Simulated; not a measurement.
# Lattice dynamics of CuCl (P6_3mc)

Aim: the vibrations of CuCl (P6_3mc), their spectra, and whether the structure is stable.

Calculated with an electronic-structure code; DFT PBEsol, scalar-relativistic, plane waves, PAW; PAW set soft_1.

## 1. The starting structure

The structure is hexagonal, space group P6_3mc (No. 186). The conventional cell has a = 3.910 Å, b = 3.910 Å, c = 6.420 Å, α = 90.00°, β = 90.00°, γ = 120.00°. Cu has 4 Cl at 2.38 to 2.47 Å nearest. Nearest to Cl lie 4 Cu at 2.38 to 2.47 Å. Farther neighbours and most contacts between anions are not listed.

## 2. Bringing the structure to rest

Harmonic phonons are second derivatives at a point where the forces vanish, and they are wanted at zero stress, so atoms and cell are relaxed first.

input.yaml reads:

```yaml
crystal:
  lattice:
    - [3.91, 0.0, 0.0]
    - [-1.955, 3.3861593288, 0.0]
    - [0.0, 0.0, 6.42]
  atoms:
    - { symbol: Cu, position: [0.3333333333, 0.6666666667, 0.0] }
    - { symbol: Cu, position: [0.6666666667, 0.3333333333, 0.5] }
    - { symbol: Cl, position: [0.3333333333, 0.6666666667, 0.385] }
    - { symbol: Cl, position: [0.6666666667, 0.3333333333, 0.885] }
kpoints:
  mp_grid: { grid: [12, 12, 6] }
hamiltonian:
  xc: pbesol
  pseudopotentials: { kind: paw, paw: { folder: soft_1 }, xc_functional: pbe }
scf:
  occupations: { method: gaussian, width: 0.02 }
output:
  forces: true
  stress: true
  eigenvalues: true
relax:
  adjacent_minimum: "off"
  f_tol: 0.005
  max_steps: 80
  cell: { stress_tol: 0.05 }
```

On the command line:

```sh
> dft run input.yaml --threads 4 --pin off --max-ram 10240MiB --backend cpu --events-out ev --progress --plain --runs-dir out
```

Numbers of over 12 decimals in the logs are rounded to 6 here.

The log of the run:

```text
Engine: dft, aarch64-unknown-linux-gnu
Pseudopotentials: kind: paw
Pseudopotential: Cu, paw, valence charge 19, recommended cutoff 420 eV (normal), soft_1/Cu.paw
Pseudopotential: Cl, paw, valence charge 7, recommended cutoff 420 eV (normal), soft_1/Cl.paw
Functional definition: PBEsol
  exchange = pbesol_x
  correlation = pbesol_c
Crystal: 4 atoms, lattice volume = 85.000 Å³
Basis set: ecut = 420 eV, 1689 PW (Γ), exchange–correlation on 54×54×90 points (8 copies of the dense FFT grid, shifted against one another)
Bands: 32, of which v1, the nominal top of the filled ones, is band 26 counted from 1 (25 counted from 0)
Symmetry: 12 space group operations
Space group: P63mc (ITA 186), of the structure as read, at distance tolerance 4.4e-5 Å
k-points: 76 of 864 (time reversal used)
Non-local potential: Cu, projectors of the file, l = 0: 3, l = 1: 2, l = 2: 3, l = 3: 1
Non-local potential: Cl, projectors of the file, l = 0: 2, l = 1: 2, l = 2: 1
PAW form: soft (Blöchl's): semilocal exchange-correlation on the pseudo side does not see the compensation charge
PAW frozen core: Cu, regenerated for the run's functional, and the local potential with it (the file was generated under x = pbe(κ = 0.804, μ = 0.219515), c = pbe(β = 0.066725))
PAW frozen core: Cl, regenerated for the run's functional, and the local potential with it (the file was generated under x = pbe(κ = 0.804, μ = 0.219515), c = pbe(β = 0.066725))
PAW one-centre angular grid: Cu, 590 points (default); XC on 64 Gauss nodes
PAW one-centre angular grid: Cl, 110 points (default); XC on 64 Gauss nodes
Initial density: superposition of atomic densities (chi_scale 0.1, normalization cell, long waves kept (reshape's long-wave potential 0.00 eV rms))
Initial wavefunctions: pseudopotential atomic-orbital guess
Functional: x = pbesol(κ = 0.804, μ = 0.123457), c = pbesol(β = 0.046)
SCF iter   1: F=—  HF=-15302.200816 eV  |F-HF|=—  |Δ(HF+E_count)|=         —  Δρ=9.67e-2  dr2=6.98e0  ethr=3.10e-3  ⟨swp⟩=7.2  Hψ=11155  notcnv=0
preconditioner: auto → Resta (q_TF=auto, 2.514 Å⁻¹)  ε∞=6.6  [insulator: Δε(μ)=1.567 eV  Ē_g=10.247 eV  σ=0.020 eV  W_gap=1.00  n_scr=22 (ndim 8)  ℏωp=24.2 eV  f_vac=0.119  D(μ)=0.00/eV (n_scr^D=0)  ε∞_Penn≈6.6]
SCF iter   2: F=—  HF=-15300.824406 eV  |F-HF|=—  |Δ(HF+E_count)|=    1.38e0  Δρ=5.82e-2  dr2=1.08e0  ethr=3.10e-3  ⟨swp⟩=3.0  Hψ=5645  notcnv=0  defer=149
SCF iter   3: F=—  HF=-15300.396960 eV  |F-HF|=—  |Δ(HF+E_count)|=   4.27e-1  Δρ=1.75e-2  dr2=3.58e-1  ethr=2.08e-3  ⟨swp⟩=2.0  Hψ=5313  notcnv=0  defer=149
SCF iter   4: F=—  HF=-15300.355788 eV  |F-HF|=—  |Δ(HF+E_count)|=   4.12e-2  Δρ=9.56e-3  dr2=3.13e-2  ethr=6.89e-4  ⟨swp⟩=2.9  Hψ=4205  notcnv=0  defer=149
SCF iter   5: F=—  HF=-15300.399498 eV  |F-HF|=—  |Δ(HF+E_count)|=   4.37e-2  Δρ=2.44e-3  dr2=7.63e-3  ethr=6.01e-5  ⟨swp⟩=2.4  Hψ=3766  notcnv=0  defer=149
SCF iter   6: F=—  HF=-15300.401134 eV  |F-HF|=—  |Δ(HF+E_count)|=   1.64e-3  Δρ=2.13e-3  dr2=3.21e-3  ethr=1.47e-5  ⟨swp⟩=2.0  Hψ=3350  notcnv=0  defer=149
SCF iter   7: F=—  HF=-15300.400731 eV  |F-HF|=—  |Δ(HF+E_count)|=   4.03e-4  Δρ=2.08e-4  dr2=4.03e-5  ethr=6.17e-6  ⟨swp⟩=2.0  Hψ=3284  notcnv=0  defer=149
SCF iter   8: F=—  HF=-15300.400780 eV  |F-HF|=—  |Δ(HF+E_count)|=   4.90e-5  Δρ=1.44e-4  dr2=1.17e-5  ethr=7.76e-8  ⟨swp⟩=2.0  Hψ=3650  notcnv=0  defer=149
SCF iter   9: F=—  HF=-15300.400782 eV  |F-HF|=—  |Δ(HF+E_count)|=   1.69e-6  Δρ=1.18e-5  dr2=1.73e-7  ethr=2.25e-8  ⟨swp⟩=2.0  Hψ=3390  notcnv=0  defer=149
SCF iter  10: F=-15300.400782 eV  HF=-15300.400782 eV  |F-HF|=2.88e-8  |Δ(HF+E_count)|=   3.20e-7  Δρ=4.64e-6  dr2=1.92e-8  ethr=1.92e-10  ⟨swp⟩=11.5  Hψ=12012  notcnv=0
SCF 1 converged in 10 iterations: F = -15300.400782 eV  dr2 = 1.92e-8
  greatest PAW one-centre occupation: 1.000 electrons in one spin orbital (limit 2), on the Cu atom at site 1 (counted from 0), in its partial waves of l = 0
relax step   1: F+E_penalty+E_count = -15300.40078212 eV  Δ(F+E_penalty+E_count) = +0.000e0 eV  max|allowed force component| = 2.572e-2 eV/Å  Δτ_max = 0.0000 Å  P = -5.923 GPa  Ω = 85.000 Å³  (10 SCF iters, dr2 threshold 1.00e-7 eV, accepted)
Crystal: 4 atoms, lattice volume = 79.980 Å³
Basis set: ecut = 420 eV, 1545 PW (Γ), exchange–correlation on 54×54×90 points (8 copies of the dense FFT grid, shifted against one another)
Initial density: handed on by an earlier stage of this run
Initial wavefunctions: those handed on with the density
iter 1 solved again at ethr=8.18e-6 eV; its pass at ethr=3.10e-3 eV (dr2=4.25e-3 eV) is discarded
SCF iter   1: F=—  HF=-15300.561226 eV  |F-HF|=—  |Δ(HF+E_count)|=         —  Δρ=3.52e-3  dr2=5.06e-3  ethr=8.18e-6  ⟨swp⟩=2.3  Hψ=13879  notcnv=0
preconditioner: auto → Resta (q_TF=auto, 2.539 Å⁻¹)  ε∞=7.9  [insulator: Δε(μ)=0.405 eV  Ē_g=9.503 eV  σ=0.020 eV  W_gap=1.00  n_scr=22 (ndim 8)  ℏωp=24.9 eV  f_vac=0.130  D(μ)=0.00/eV (n_scr^D=0)  ε∞_Penn≈7.9]
SCF iter   2: F=—  HF=-15300.560673 eV  |F-HF|=—  |Δ(HF+E_count)|=   5.53e-4  Δρ=1.63e-3  dr2=2.33e-3  ethr=8.18e-6  ⟨swp⟩=2.0  Hψ=4699  notcnv=0
SCF iter   3: F=—  HF=-15300.560155 eV  |F-HF|=—  |Δ(HF+E_count)|=   5.18e-4  Δρ=1.19e-3  dr2=6.80e-4  ethr=4.49e-6  ⟨swp⟩=2.2  Hψ=3517  notcnv=0
SCF iter   4: F=—  HF=-15300.560049 eV  |F-HF|=—  |Δ(HF+E_count)|=   1.07e-4  Δρ=3.90e-4  dr2=1.04e-4  ethr=1.31e-6  ⟨swp⟩=2.0  Hψ=3580  notcnv=0
SCF iter   5: F=—  HF=-15300.560064 eV  |F-HF|=—  |Δ(HF+E_count)|=   1.51e-5  Δρ=7.90e-5  dr2=5.58e-6  ethr=2.01e-7  ⟨swp⟩=2.3  Hψ=3831  notcnv=0
SCF iter   6: F=-15300.560070 eV  HF=-15300.560070 eV  |F-HF|=2.32e-7  |Δ(HF+E_count)|=   5.88e-6  Δρ=1.71e-5  dr2=2.03e-7  ethr=7.69e-10  ⟨swp⟩=5.0  Hψ=11708  notcnv=0
SCF 2 converged in 6 iterations: F = -15300.560070 eV  dr2 = 2.03e-7
relax step   2: F+E_penalty+E_count = -15300.56006976 eV  Δ(F+E_penalty+E_count) = -1.593e-1 eV  max|allowed force component| = 6.972e-2 eV/Å  Δτ_max = 0.0018 Å  P = -3.837 GPa  Ω = 79.980 Å³  energy of the carried Pulay correction = +3.029e-3 eV  (6 SCF iters, dr2 threshold 4.00e-7 eV, accepted)
Crystal: 4 atoms, lattice volume = 71.850 Å³
Basis set: ecut = 420 eV, 1387 PW (Γ), exchange–correlation on 54×54×90 points (8 copies of the dense FFT grid, shifted against one another)
iter 1 solved again at ethr=3.55e-5 eV; its pass at ethr=3.10e-3 eV (dr2=1.84e-2 eV) is discarded
SCF iter   1: F=—  HF=-15300.633205 eV  |F-HF|=—  |Δ(HF+E_count)|=         —  Δρ=8.14e-3  dr2=2.23e-2  ethr=3.55e-5  ⟨swp⟩=2.5  Hψ=14439  notcnv=0
preconditioner: auto → Resta (q_TF=auto, 2.585 Å⁻¹)  ε∞=7.8  [insulator: Δε(μ)=0.588 eV  Ē_g=10.055 eV  σ=0.020 eV  W_gap=1.00  n_scr=22 (ndim 8)  ℏωp=26.3 eV  f_vac=0.093  D(μ)=0.00/eV (n_scr^D=0)  ε∞_Penn≈7.8]
SCF iter   2: F=—  HF=-15300.632091 eV  |F-HF|=—  |Δ(HF+E_count)|=   1.11e-3  Δρ=3.88e-3  dr2=8.86e-3  ethr=3.55e-5  ⟨swp⟩=2.0  Hψ=4716  notcnv=0
SCF iter   3: F=—  HF=-15300.629464 eV  |F-HF|=—  |Δ(HF+E_count)|=   2.63e-3  Δρ=2.28e-3  dr2=2.22e-3  ethr=1.70e-5  ⟨swp⟩=3.0  Hψ=4864  notcnv=0
SCF iter   4: F=—  HF=-15300.629217 eV  |F-HF|=—  |Δ(HF+E_count)|=   2.47e-4  Δρ=5.30e-4  dr2=2.49e-4  ethr=4.26e-6  ⟨swp⟩=2.0  Hψ=3694  notcnv=0
SCF iter   5: F=—  HF=-15300.629247 eV  |F-HF|=—  |Δ(HF+E_count)|=   2.97e-5  Δρ=1.03e-4  dr2=1.27e-5  ethr=4.79e-7  ⟨swp⟩=3.0  Hψ=3995  notcnv=0
SCF iter   6: F=—  HF=-15300.629259 eV  |F-HF|=—  |Δ(HF+E_count)|=   1.17e-5  Δρ=5.69e-5  dr2=1.89e-6  ethr=2.43e-8  ⟨swp⟩=2.0  Hψ=3638  notcnv=0
SCF iter   7: F=—  HF=-15300.629260 eV  |F-HF|=—  |Δ(HF+E_count)|=   1.16e-6  Δρ=1.70e-5  dr2=9.83e-8  ethr=7.69e-10  ⟨swp⟩=7.1  Hψ=11310  notcnv=0
SCF iter   8: F=-15300.629260 eV  HF=-15300.629260 eV  |F-HF|=2.77e-8  |Δ(HF+E_count)|=   1.04e-7  Δρ=8.37e-6  dr2=3.32e-8  ethr=1.89e-10  ⟨swp⟩=4.0  Hψ=7553  notcnv=0
SCF 3 converged in 8 iterations: F = -15300.629260 eV  dr2 = 3.32e-8
relax step   3: F+E_penalty+E_count = -15300.62925995 eV  Δ(F+E_penalty+E_count) = -6.919e-2 eV  max|allowed force component| = 2.228e-2 eV/Å  Δτ_max = 0.0151 Å  P = +2.143 GPa  Ω = 71.850 Å³  energy of the carried Pulay correction = +8.672e-3 eV  (8 SCF iters, dr2 threshold 4.00e-7 eV, accepted)
[...]
relax step   4: F+E_penalty+E_count = -15300.64923453 eV  Δ(F+E_penalty+E_count) = -1.997e-2 eV  max|allowed force component| = 3.010e-3 eV/Å  Δτ_max = 0.0327 Å  P = -0.122 GPa  Ω = 74.199 Å³  energy of the carried Pulay correction = +6.936e-3 eV  (7 SCF iters, dr2 threshold 4.00e-7 eV, accepted)
[...]
relax step   5: F+E_penalty+E_count = -15300.64964449 eV  Δ(F+E_penalty+E_count) = -4.100e-4 eV  max|allowed force component| = 2.267e-3 eV/Å  Δτ_max = 0.0045 Å  P = -0.016 GPa  Ω = 74.047 Å³  energy of the carried Pulay correction = +7.045e-3 eV  (5 SCF iters, dr2 threshold 1.13e-7 eV, accepted)
[...]
relax step   6: F+E_penalty+E_count = -15300.64332913 eV  Δ(F+E_penalty+E_count) = +6.315e-3 eV  max|allowed force component| = 2.462e-3 eV/Å  Δτ_max = 0.0000 Å  P = -0.056 GPa  Ω = 74.047 Å³  stress off target by 6.37e-2 GPa  SCF on the basis re-selected at this cell (its energy is not comparable with the rows above)  (8 SCF iters)
[...]
relax step   7: F+E_penalty+E_count = -15300.64340173 eV  Δ(F+E_penalty+E_count) = -7.260e-5 eV  max|allowed force component| = 2.554e-4 eV/Å  Δτ_max = 0.0018 Å  P = -0.001 GPa  Ω = 73.974 Å³  energy of the carried Pulay correction = +4.413e-5 eV  (5 SCF iters, dr2 threshold 1.01e-8 eV, accepted)
iter 1 solved again at ethr=2.60e-6 eV; its pass at ethr=3.10e-3 eV (dr2=1.35e-3 eV) is discarded
SCF iter   1: F=—  HF=-15300.643357 eV  |F-HF|=—  |Δ(HF+E_count)|=         —  Δρ=9.22e-6  dr2=4.90e-8  ethr=2.60e-6  ⟨swp⟩=3.0  Hψ=17132  notcnv=0
eigensolver tolerance schedule: the retry pair's looser diagonalisation over-reported the residual by 27618.06 of it (diagonalisation noise at an unbounded share of the residual, at the tolerance the schedule requests for it); recorded, not acted on — ethr = c·dr2/N_el stays at c = 1.0e-1
preconditioner: auto → Resta (q_TF=auto, 2.573 Å⁻¹)  ε∞=7.8  [insulator: Δε(μ)=0.597 eV  Ē_g=9.934 eV  σ=0.020 eV  W_gap=1.00  n_scr=22 (ndim 8)  ℏωp=25.9 eV  f_vac=0.111  D(μ)=0.00/eV (n_scr^D=0)  ε∞_Penn≈7.8]
SCF iter   2: F=—  HF=-15300.643361 eV  |F-HF|=—  |Δ(HF+E_count)|=   3.88e-6  Δρ=2.46e-5  dr2=2.40e-7  ethr=9.43e-11  ⟨swp⟩=3.8  Hψ=6333  notcnv=0
SCF iter   3: F=—  HF=-15300.643361 eV  |F-HF|=—  |Δ(HF+E_count)|=   4.04e-8  Δρ=7.33e-6  dr2=2.20e-8  ethr=9.43e-11  ⟨swp⟩=2.0  Hψ=4321  notcnv=0
SCF iter   4: F=—  HF=-15300.643361 eV  |F-HF|=—  |Δ(HF+E_count)|=  6.88e-10  Δρ=4.15e-6  dr2=6.49e-9  ethr=4.24e-11  ⟨swp⟩=2.0  Hψ=3192  notcnv=0
SCF iter   5: F=—  HF=-15300.643361 eV  |F-HF|=—  |Δ(HF+E_count)|=  4.06e-10  Δρ=1.98e-6  dr2=1.63e-9  ethr=1.25e-11  ⟨swp⟩=2.4  Hψ=3068  notcnv=0
SCF iter   6: F=—  HF=-15300.643361 eV  |F-HF|=—  |Δ(HF+E_count)|=  1.13e-10  Δρ=4.41e-7  dr2=1.10e-10  ethr=3.13e-12  ⟨swp⟩=2.0  Hψ=3376  notcnv=0
SCF iter   7: F=-15300.643361 eV  HF=-15300.643361 eV  |F-HF|=3.64e-12  |Δ(HF+E_count)|=  3.64e-12  Δρ=1.83e-7  dr2=1.56e-11  ethr=1.00e-12  ⟨swp⟩=4.9  Hψ=8397  notcnv=0
SCF 8 converged in 7 iterations: F = -15300.643361 eV  dr2 = 1.56e-11
relax step   8: F+E_penalty+E_count = -15300.64336063 eV  Δ(F+E_penalty+E_count) = +4.110e-5 eV  max|allowed force component| = 2.665e-4 eV/Å  Δτ_max = 0.0000 Å  P = -0.001 GPa  Ω = 73.974 Å³  stress off target by 3.53e-3 GPa  SCF on the basis re-selected at this cell (its energy is not comparable with the rows above)  (7 SCF iters)
basis re-selected at this cell: Δ(F+E_penalty+E_count) = +4.110e-5 eV, ΔP = +0.000 GPa vs the last step (what re-selecting the basis moved, of the pressure what is left beyond the Pulay correction that the steps carried, after the strain that the cell walked since its last selection, with what the two solves' SCF thresholds leave and, on support functions, any second-order correction that the steps lacked; it is no m [...]
SCF converged after 7 iterations
Free energy (F): -15300.643361 eV
Harris-Foulkes:  -15300.643361 eV  (|F-HF|=3.64e-12)
Internal energy: -15300.643361 eV  (E = F + TS)
E sigma→0 (E₀):  -15300.643361 eV
Fermi energy:    8.332054 eV
--- Per-component energies (eV) ---
  E_band       = -1013.004315
  E_kinetic    = 827.309239
  E_local      = -12417.865375  (includes V_loc(G=0)·N_el)
  E_nonlocal   = 1877.048984
  E_hartree    = 5312.868096
  E_xc         = -345.842202
  E_vxc        = -404.640634  (∫ρ·V_xc dr)
  E_paw        = -4860.250309  (= ΣΔE_a)
  E_vpaw       = -1520.594218  (= ΣTr[D̂ρ^β])
  E_aug_tail   = 0.002023  (compensation charges beyond the density's cutoff)
  E_ewald      = -5694.483088
  E_core_change = 0.569270  (= ΣΔE_core)
  E_smearing   = -0.000000  (= −TS)
  E_closure    = -0.000000  (closes the sum)
  Σ components = -15300.643361   (vs F -15300.643361, Δ=0.00e0)
--- Forces (eV/Å), atoms counted from 1 ---
  atom   1  Cu    -0.00000000     0.00000000     0.00026659
  atom   2  Cu     0.00000000    -0.00000000     0.00026659
  atom   3  Cl     0.00000000    -0.00000000    -0.00026633
  atom   4  Cl    -0.00000000     0.00000000    -0.00026633
  max |Σ_I F_I| component: 5.08e-7 eV/Å
--- Stress (GPa, compression-positive) ---
       -0.003361       0.000000       0.000000
        0.000000      -0.003361      -0.000000
        0.000000      -0.000000       0.003532
  P = ⅓ Tr σ = -0.0011 GPa (-0.011 kbar)
--- Band table (eV; the first three rows and the last of 76) ---
  k-point 0: bands = [... 22 lower, 7.3416, 7.9700, 8.0335, 8.0335, 8.6302, 10.9206, 14.5873, 14.6898, ... 2 higher]
  k-point 1: bands = [... 22 lower, 7.3792, 7.7190, 7.9803, 7.9803, 9.0424, 10.8960, 14.3721, 14.7115, ... 2 higher]
  k-point 2: bands = [... 22 lower, 7.4901, 7.4901, 7.8393, 7.8393, 9.7618, 10.7732, 13.9941, 14.2413, ... 2 higher]
  k-point 75: bands = [... 22 lower, 6.6989, 6.6989, 7.0943, 7.0943, 12.4772, 12.4772, 13.5367, 13.5367, ... 2 higher]
--- Relaxed structure (6 steps of the walk, 6 accepted, 2 SCFs on fresh bases) ---
  F+E_penalty+E_count = -15300.64336063 eV   max|allowed force component| = 2.665e-4 eV/Å   (the final SCF, on the basis selected at the relaxed cell)
  cell:  # Å, volume = 73.9745 Å³
    - [3.716762, 0, 0]
    - [-1.858381, 3.218810, -5.406467443856295e-18]
    - [0, -1.0250409865348086e-17, 6.183322]
  atoms:
    - { symbol: Cu, position: [0.333333, 0.666667, 0.008689] }
    - { symbol: Cu, position: [0.666667, 0.333333, 0.508689] }
    - { symbol: Cl, position: [0.333333, 0.666667, 0.376311] }
    - { symbol: Cl, position: [0.666667, 0.333333, 0.876311] }
```

The job ended after 47 s (4 threads of Arm Neoverse V1, shared host; peak memory 0.48 GiB).

Relaxation path:

| step | energy less that of the first step (eV) | largest force component (eV/Å) | pressure (GPa) | volume (Å³) |
| --- | --- | --- | --- | --- |
| 1 | 0.0000 | 0.0257 | -5.92 | 85.00 |
| 2 | -0.1593 | 0.0697 | -3.84 | 79.98 |
| 3 | -0.2285 | 0.0223 | 2.14 | 71.85 |
| 4 | -0.2485 | 0.0030 | -0.12 | 74.20 |
| 5 | -0.2489 | 0.0023 | -0.02 | 74.05 |
| 6* | -0.2425 | 0.0025 | -0.06 | 74.05 |
| 7 | -0.2426 | 0.0003 | 0.00 | 73.97 |
| 8* | -0.2426 | 0.0003 | 0.00 | 73.97 |

Relaxation steps marked * repeat the geometry before them on a plane-wave basis chosen anew for their cell, so energy and pressure can jump there.

The run keeps the 12 symmetry operations that it works with, so distortions that break them were not tested.

| conventional cell, symmetrised | before | after | change |
| --- | --- | --- | --- |
| a (Å) | 3.910 | 3.717 | -4.9 % |
| b (Å) | 3.910 | 3.717 | -4.9 % |
| c (Å) | 6.420 | 6.183 | -3.7 % |
| volume (Å³/atom) | 21.25 | 18.49 | -13.0 % |

The atoms that moved most (Å, as changes of fractional coordinates times the final cell):

| atom | dx | dy | dz | length |
| --- | --- | --- | --- | --- |
| Cl3 | 0.000 | 0.000 | -0.054 | 0.054 |
| Cu2 | 0.000 | 0.000 | 0.054 | 0.054 |
| Cu1 | 0.000 | 0.000 | 0.054 | 0.054 |
| Cl4 | 0.000 | 0.000 | -0.054 | 0.054 |

This step gave:

| Property | Result |
| --- | --- |
| pressure | -0.001063 GPa |
| gap on the k-mesh | 0.5967 eV |
| volume per atom | 18.49 Å³ |
| direct gap on mesh | 0.5967 eV |

In this step the volume went from 21.25 to 18.49 Å³/atom.

## 3. Relaxation

The relaxation is repeated from its end on the same settings, as a check that it has come to rest.

input.yaml, the sections that differ from step 2:

```yaml
crystal:
  lattice:
    - [3.716761596, 0.0, 0.0]
    - [-1.858380798, 3.2188099619, 0.0]
    - [0.0, 0.0, 6.1833216821]
  atoms:
    - { symbol: Cu, position: [0.3333333333, 0.6666666667, 0.0086890026] }
    - { symbol: Cu, position: [0.6666666667, 0.3333333333, 0.5086890026] }
    - { symbol: Cl, position: [0.3333333333, 0.6666666667, 0.3763109974] }
    - { symbol: Cl, position: [0.6666666667, 0.3333333333, 0.8763109974] }
output:
  forces: true
  stress: true
  eigenvalues: true
  write_density: true
  write_potential: true
  elf: true
  volumetric_format: npy
# kpoints, hamiltonian, scf, relax: as in step 2
```

The log of the run:

```text
[...]
Crystal: 4 atoms, lattice volume = 73.974 Å³
Basis set: ecut = 420 eV, 1425 PW (Γ), exchange–correlation on 50×50×90 points (8 copies of the dense FFT grid, shifted against one another)
Bands: 32, of which v1, the nominal top of the filled ones, is band 26 counted from 1 (25 counted from 0)
Symmetry: 12 space group operations
[...]
k-points: 76 of 864 (time reversal used)
[...]
--- Relaxed structure (1 steps of the walk, 1 accepted, 1 SCFs on fresh bases) ---
[...]
cell:  # Å, volume = 73.9745 Å³
    - [3.716762, 0.0, 0.0]
    - [-1.858381, 3.218810, 0.0]
    - [0.0, 0.0, 6.1833216821]
  atoms:
    - { symbol: Cu, position: [0.333333, 0.666667, 0.0086890026] }
    - { symbol: Cu, position: [0.666667, 0.333333, 0.508689] }
    - { symbol: Cl, position: [0.333333, 0.666667, 0.376311] }
    - { symbol: Cl, position: [0.666667, 0.333333, 0.876311] }
[key lines of the parts left out:]
SCF converged after 6 iterations
Free energy (F): -15300.643361 eV
Fermi energy:    8.332053 eV
P = ⅓ Tr σ = -0.0011 GPa (-0.011 kbar)
```

Wall time 13 s (4 threads); peak memory 0.45 GiB; 50 s of CPU time.

Little changed from the start: no atom moved by 0.005 Å and no cell edge by 0.1 %.

This step gave:

```yaml
pressure: -0.001058 GPa
```

In this step the volume went from 18.49 to 18.49 Å³/atom.

## 4. Relaxing to small forces for the phonons

Phonons need a cell at rest on their own settings, so the relaxation is repeated with tight tolerances on forces and stress on the k mesh and occupations of the first response run.

input.yaml, the sections that differ from step 3:

```yaml
scf:
  occupations: { method: fixed }
output:
  forces: true
  stress: true
  eigenvalues: true
relax:
  adjacent_minimum: "off"
  f_tol: 0.001
  max_steps: 60
  cell: { stress_tol: 0.01 }
# crystal, kpoints, hamiltonian: as in step 3
```

The log of the run:

```text
[...]
Crystal: 4 atoms, lattice volume = 73.974 Å³
Basis set: ecut = 420 eV, 1425 PW (Γ), exchange–correlation on 50×50×90 points (8 copies of the dense FFT grid, shifted against one another)
Bands: 32, of which v1, the nominal top of the filled ones, is band 26 counted from 1 (25 counted from 0)
Symmetry: 12 space group operations
[...]
k-points: 76 of 864 (time reversal used)
[...]
--- Relaxed structure (1 steps of the walk, 1 accepted, 1 SCFs on fresh bases) ---
[...]
cell:  # Å, volume = 73.9745 Å³
    - [3.716762, 0.0, 0.0]
    - [-1.858381, 3.218810, 0.0]
    - [0.0, 0.0, 6.1833216821]
  atoms:
    - { symbol: Cu, position: [0.333333, 0.666667, 0.0086890026] }
    - { symbol: Cu, position: [0.666667, 0.333333, 0.508689] }
    - { symbol: Cl, position: [0.333333, 0.666667, 0.376311] }
    - { symbol: Cl, position: [0.666667, 0.333333, 0.876311] }
[key lines of the parts left out:]
SCF converged after 7 iterations
Free energy (F): -15300.643361 eV
Fermi energy:    8.033471 eV
P = ⅓ Tr σ = -0.0011 GPa (-0.011 kbar)
```

Elapsed: 13 s, on 4 threads; peak memory 0.44 GiB; 51 s of CPU time.

Little changed from the start: no atom moved by 0.005 Å and no cell edge by 0.1 %.

This step gave:

```yaml
pressure: -0.001074 GPa
```

The largest force component left is 0.27 meV/Å and the pressure is -0.001 GPa, within the tolerances set. The cell now holds 18.49 Å³/atom.

(Continued in part 2 of 3.)

[Logs are printed without paths, hosts, clocks, repeated set-up lines and the standing remarks that a program may print on its own settings, such as how far it seeks lower states.]

[Hosts, paths, dates, database ids (printed as entryN), source tags and the programs' standing remarks are cut or masked in the printed files.]
